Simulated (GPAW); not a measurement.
**Cost against accuracy in the optics of AgBr**

How far do the settings move the optical read-outs of AgBr? The cell comes from an older database entry, whose edges can differ from later determinations, mostly by under a per cent.

Program: GPAW 26.7.0. Level of theory: DFT, PBE, plane-wave PAW (GPAW data sets), scalar-relativistic, RPA, optical limit. Results are calculated unless marked as measured.

Most raw output is cut from this account.

The database entry behind the starting cell differs from later determinations by our own check (about 0.6 % short of the room-temperature cell), so it need not match the best structure at ambient conditions.

### 1. Starting point

It takes space group Fm-3m (No. 225, cubic). The conventional cell has a = 5.740 Å, b = 5.740 Å, c = 5.740 Å, α = 90.00°, β = 90.00°, γ = 90.00°. Nearest to Ag lie 6 Br at 2.87 Å. Br has 6 Ag at 2.87 Å nearest. Farther neighbours and most contacts between anions are not listed.

Structure file:

```cif
data_structure
_symmetry_space_group_name_H-M 'Fm-3m'
_symmetry_Int_Tables_number 225
_cell_length_a 5.7403
_cell_length_b 5.7403
_cell_length_c 5.7403
_cell_angle_alpha 90.000
_cell_angle_beta 90.000
_cell_angle_gamma 90.000
_cell_volume 189.15
loop_
_atom_site_label
_atom_site_type_symbol
_atom_site_symmetry_multiplicity
_atom_site_Wyckoff_symbol
_atom_site_fract_x
_atom_site_fract_y
_atom_site_fract_z
_atom_site_occupancy
Ag1 Ag 4 a 0.00000 0.00000 0.00000 1
Br1 Br 4 b 0.50000 0.00000 0.00000 1
```

### 2. Ground state

First the ground state: is it a metal or has it a gap?

This step: DFT, PBE, plane-wave PAW (GPAW data sets), scalar-relativistic, ground state (GPAW 26.7.0).

Contents of gs.py:

```python
from ase import Atoms
from ase.dft.bandgap import bandgap
from gpaw import GPAW, PW, FermiDirac

atoms = Atoms(['Ag', 'Br'],
              cell=[[0.000000000000, 2.870150000000, 2.870150000000],
                    [2.870150000000, 0.000000000000, 2.870150000000],
                    [2.870150000000, 2.870150000000, 0.000000000000]],
              scaled_positions=[[0.000000000000, 0.000000000000, 0.000000000000],
                                [0.500000000000, 0.500000000000, 0.500000000000]],
              pbc=[True, True, True])
atoms.calc = GPAW(mode=PW(500), xc='PBE', kpts={'size': (7, 7, 7), 'gamma': True},
                  occupations=FermiDirac(0.05), maxiter=150, txt='gs.txt')
print('energy (eV)', atoms.get_potential_energy())
print('Fermi level (eV)', atoms.calc.get_fermi_level())
print('valence electrons', atoms.calc.get_number_of_electrons())
print('gap (eV)', bandgap(atoms.calc, output=None)[0])
print('direct gap (eV)', bandgap(atoms.calc, direct=True, output=None)[0])
atoms.calc.write('gs.gpw')
```

Launch:

```
> OMP_NUM_THREADS=1 python gs.py
```

Wall time 6.3 s (1 thread of Arm Neoverse V2, shared host); peak memory 0.14 GiB.

Read-outs, printed or worked out from the files:

| Item | Value |
| --- | --- |
| energy | -5.081 eV |
| Fermi energy | 4.553 eV |
| gap on the k-mesh | 0.7293 eV |
| direct gap on the mesh | 2.615 eV |
| electrons | 24 |

There is a gap, 0.73 eV on this mesh (points off the mesh can give less), so no carriers' term is needed.

### 3. Bands for the response

The response needs many more empty bands than the density does.

This step: DFT, PBE, plane-wave PAW (GPAW data sets), scalar-relativistic, bands at fixed density (GPAW 26.7.0).

Contents of nscf.py:

```python
from ase.dft.bandgap import bandgap
from gpaw import GPAW, FermiDirac

calc = GPAW('gs.gpw').fixed_density(kpts={'size': (10, 10, 10), 'gamma': True}, nbands=43, convergence={'bands': 37},
                                    occupations=FermiDirac(0.001), txt='nscf.txt')
print('gap (eV)', bandgap(calc, output=None)[0])
print('direct gap (eV)', bandgap(calc, direct=True, output=None)[0])
print('top band over the Fermi level (eV)', min(calc.get_eigenvalues(kpt=k)[36] for k in range(len(calc.get_ibz_k_points()))) - calc.get_fermi_level())
calc.write('full.gpw', mode='all')
```

Launch:

```
> OMP_NUM_THREADS=1 python nscf.py
```

It took 50 s on 1 thread; peak memory 0.19 GiB.

This step gave:

```
gap on the k-mesh : 0.6553 eV
```

### 4. Dielectric function, RPA

Transitions between filled and empty bands, summed over the zone, give the optical response, so mesh, band count and broadening shape it.

The induced potential is part of this response.

This step: DFT, PBE, plane-wave PAW (GPAW data sets), scalar-relativistic, RPA, optical limit (GPAW 26.7.0).

Contents of df.py:

```python
from gpaw.response.df import DielectricFunction

df = DielectricFunction('full.gpw', frequencies={'type': 'nonlinear', 'domega0': 0.03, 'omega2': 8},
                        ecut=60,
                        eta=0.1,
                        nbands=37,
                        txt='df.txt')
for direction in ['x']:
    df.get_dielectric_function(xc='RPA', direction=direction, filename=f'df_{direction}.csv')
```

Launch:

```
> OMP_NUM_THREADS=1 python df.py
```

It took 8.7 s on 1 thread; peak memory 0.3 GiB.

Read-outs, printed or worked out from the files:

```
electronic dielectric constant ε∞, mean over x, y and z (by symmetry where fewer were run) : 5.751
main peak of Im epsilon, first axis                                                        : 4.398 eV
```

Values under the direct gap are tails of Lorentzian lines. Table of Im ε, E ∥ x by photon energy; read off at these points:

photon energy (eV), Im ε, E ∥ x and a bar:
```
     0.00        0.0 
     0.50        0.0 
     1.00        0.0 
     1.50        0.1 
     2.00        0.2 
     2.50        0.6 #
     3.00        2.3 ######
     3.50        4.3 ###########
     4.00        8.7 ######################
     4.38       12.1 ##############################
     4.50       10.3 ##########################
     4.79       10.4 ##########################
     5.00        6.7 #################
     5.50        4.6 ###########
     6.00        3.6 #########
     6.33        4.8 ############
     6.50        3.3 ########
     7.00        2.9 #######
     7.50        4.1 ##########
     7.91        4.4 ###########
     8.00        3.9 ##########
     8.50        3.3 ########
     9.00        2.8 #######
     9.50        2.9 #######
    10.00        2.7 #######
    10.50        3.0 #######
    11.00        2.1 #####
    11.50        2.1 #####
    12.00        2.0 #####
    12.50        1.7 ####
    13.00        1.3 ###
    13.50        0.9 ##
    14.00        0.9 ##
    14.50        0.9 ##
    15.00        0.9 ##
    15.50        0.8 ##
    16.00        0.8 ##
    16.50        0.7 ##
    17.00        0.6 #
    17.50        0.6 ##
    18.00        0.8 ##
    18.50        0.6 #
    19.00        0.7 ##
    19.50        0.7 ##
    20.00        0.8 ##
    20.50        0.7 ##
    21.00        0.7 ##
    21.50        0.5 #
```

The most distinct maxima of the Im ε, E ∥ x lie at 4.38 and 7.91 eV, the highest at 4.38 eV. 

### 5. ALDA kernel

The adiabatic LDA kernel adds short-range exchange and correlation to the response; in crystals it binds no excitons.

This step: DFT, PBE, plane-wave PAW (GPAW data sets), scalar-relativistic, linear-response TDDFT with the ALDA kernel, optical limit (GPAW 26.7.0).

df.py, as its differences from that of step 4:

```diff
@@ -8,2 +8,2 @@
 for direction in ['x']:
-    df.get_dielectric_function(xc='RPA', direction=direction, filename=f'df_{direction}.csv')
+    df.get_dielectric_function(xc='ALDA', direction=direction, filename=f'df_{direction}.csv')
```

Launch:

```
> OMP_NUM_THREADS=1 python df.py
```

Elapsed: 10 s, on 1 thread; peak memory 0.66 GiB.

This step gave:

| Item | Value |
| --- | --- |
| electronic dielectric constant ε∞, mean over x, y and z (by symmetry where fewer were run) | 5.895 |
| main peak of Im epsilon, first axis | 4.393 eV |

The runs together. Table of Im ε by photon energy; read off at these points:

| photon energy (eV) | base run | ALDA kernel |
| --- | --- | --- |
| 0.0 | 0 | 0 |
| 1.0 | 0.0441 | 0.0458 |
| 2.0 | 0.153 | 0.160 |
| 3.0 | 2.34 | 2.46 |
| 4.0 | 8.74 | 9.13 |
| 4.4 | 12.0 | 12.3 |
| 4.8 | 10.3 | 10.3 |
| 5.0 | 6.72 | 6.65 |
| 6.0 | 3.61 | 3.64 |
| 6.3 | 4.80 | 4.90 |
| 7.0 | 2.95 | 3.03 |
| 8.0 | 3.94 | 4.04 |
| 9.0 | 2.81 | 3.05 |
| 10.0 | 2.69 | 3.08 |
| 11.0 | 2.14 | 2.30 |
| 12.0 | 1.97 | 2.05 |
| 13.0 | 1.30 | 1.24 |
| 14.0 | 0.857 | 0.862 |
| 15.0 | 0.861 | 0.891 |
| 16.0 | 0.803 | 0.818 |
| 17.0 | 0.592 | 0.625 |
| 18.0 | 0.753 | 0.785 |
| 19.0 | 0.688 | 0.761 |
| 20.0 | 0.822 | 0.798 |
| 21.0 | 0.721 | 0.663 |

ε∞ goes from 5.75 to 5.89 and the main peak hardly moves (4.398 to 4.393 eV), at about the same cost with the bands' step included (this step alone took 10 s, against 8.7 s).

### 6. Summary of results

| Item | Value |
| --- | --- |
| electronic dielectric constant ε∞, mean over x, y and z (by symmetry where fewer were run) (RPA) | 5.75 |
| main peak of Im epsilon, first axis | 4.40 eV |

In words: ε∞ moves in “ALDA kernel” (+3 %). On the mesh the gap is 0.66 eV and the least direct gap 2.62 eV, so on this mesh the band edges lie at different points. In the base spectrum excitons and phonon-assisted transitions are missing; PBE gaps are as a rule too small, which pulls the onset down and ε∞ up. The sum runs over mesh points, so small or evenly spaced maxima can still be ripples of the mesh. In this version of GPAW the matrix elements of the optical limit are incomplete, which can lower ε − 1 by up to a tenth where first-row anions or d states rule, and shift it by more in d metals.

[Machine, clock and banner lines and Python warnings are left out of the logs.]

[Logs are printed without paths, hosts, clocks, repeated set-up lines and the standing remarks that a program may print on its own settings, such as how far it seeks lower states.]

[Hosts, paths, dates, database ids (printed as entryN), source tags and the programs' standing remarks are cut or masked in the printed files.]
